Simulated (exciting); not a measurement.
Two BSE runs for the S K edge of GaS, space group R-3m. Run A: exciting, all-electron LAPW+lo, LDA, exchange and screened direct term (singlet BSE), 3×3×3 shifted k points, 31 conduction bands, |G+q| up to 3 bohr⁻¹, full RPA screening with nempty = 60, Lorentzian half width 0.45 eV. Run B differs in one setting: k mesh, kernel cutoff, basis, band set, screening or width.

Energy from the Kohn–Sham onset, core level to the lowest empty state found on the meshes used; one zero for both, scaled to A's maximum:

```csv
E (eV),A,B
-6.5,0.01,0.03
-6.0,0.01,0.04
-5.5,0.02,0.05
-5.0,0.02,0.06
-4.5,0.02,0.07
-4.0,0.03,0.09
-3.5,0.04,0.11
-3.0,0.06,0.14
-2.5,0.09,0.19
-2.0,0.17,0.27
-1.5,0.40,0.37
-1.0,0.86,0.47
-0.5,0.96,0.50
0.0,0.65,0.47
0.5,0.43,0.41
1.0,0.30,0.35
1.5,0.26,0.32
2.0,0.27,0.30
2.5,0.25,0.30
3.0,0.31,0.30
3.5,0.36,0.31
4.0,0.37,0.31
4.5,0.33,0.31
5.0,0.34,0.31
5.5,0.35,0.30
6.0,0.34,0.29
6.5,0.32,0.28
7.0,0.28,0.26
7.5,0.24,0.24
8.0,0.22,0.22
8.5,0.20,0.20
9.0,0.17,0.19
9.5,0.16,0.18
10.0,0.15,0.17
10.5,0.15,0.17
11.0,0.15,0.16
11.5,0.16,0.17
12.0,0.16,0.17
12.5,0.19,0.17
13.0,0.20,0.17
13.5,0.19,0.17
14.0,0.17,0.17
14.5,0.17,0.16
15.0,0.17,0.16
15.5,0.16,0.15
16.0,0.15,0.15
16.5,0.15,0.14
17.0,0.15,0.14
17.5,0.14,0.13
```

Q: Which is the likeliest?

The half width (eV) from 0.45 to 1.35. Against run A the r.m.s. difference is 32 %. The highest maximum lies at -0.5 eV (0.50), against -0.7 eV (1.00). Only the width of each line changes; the area stays. A table step wider than the lines misses their tops. Other settings could leave a like mark; this is the change that was made.

Wall times in the study that this comes from, which may hold more runs than are used here (exciting, LDA, LAPW, GaS, 4 atoms, k-mesh 3×3×3), on shared hosts:

| run | empty bands | hardware | runs | wall time |
| --- | --- | --- | --- | --- |
| SCF | – | 4 MPI ranks of Arm Neoverse V2 | 2 | 27 to 30 s each |
| core-level BSE | 31 | 4 MPI ranks of Arm Neoverse V2 | 1 | 12 min |
| core-level BSE, from stored matrix elements | 31 | 4 threads of Arm Neoverse V2 | 1 | 6 s |

Each time is that of one step. Some steps read the files of earlier runs, which need not all be listed here.

[Banner, clock and machine lines of the logs are left out without a mark of their own.]

[Logs are printed without paths, hosts, clocks, repeated set-up lines and the standing remarks that a program may print on its own settings, such as how far it seeks lower states.]

[Hosts, paths, dates, database ids (printed as entryN), source tags and the programs' standing remarks are cut or masked in the printed files.]
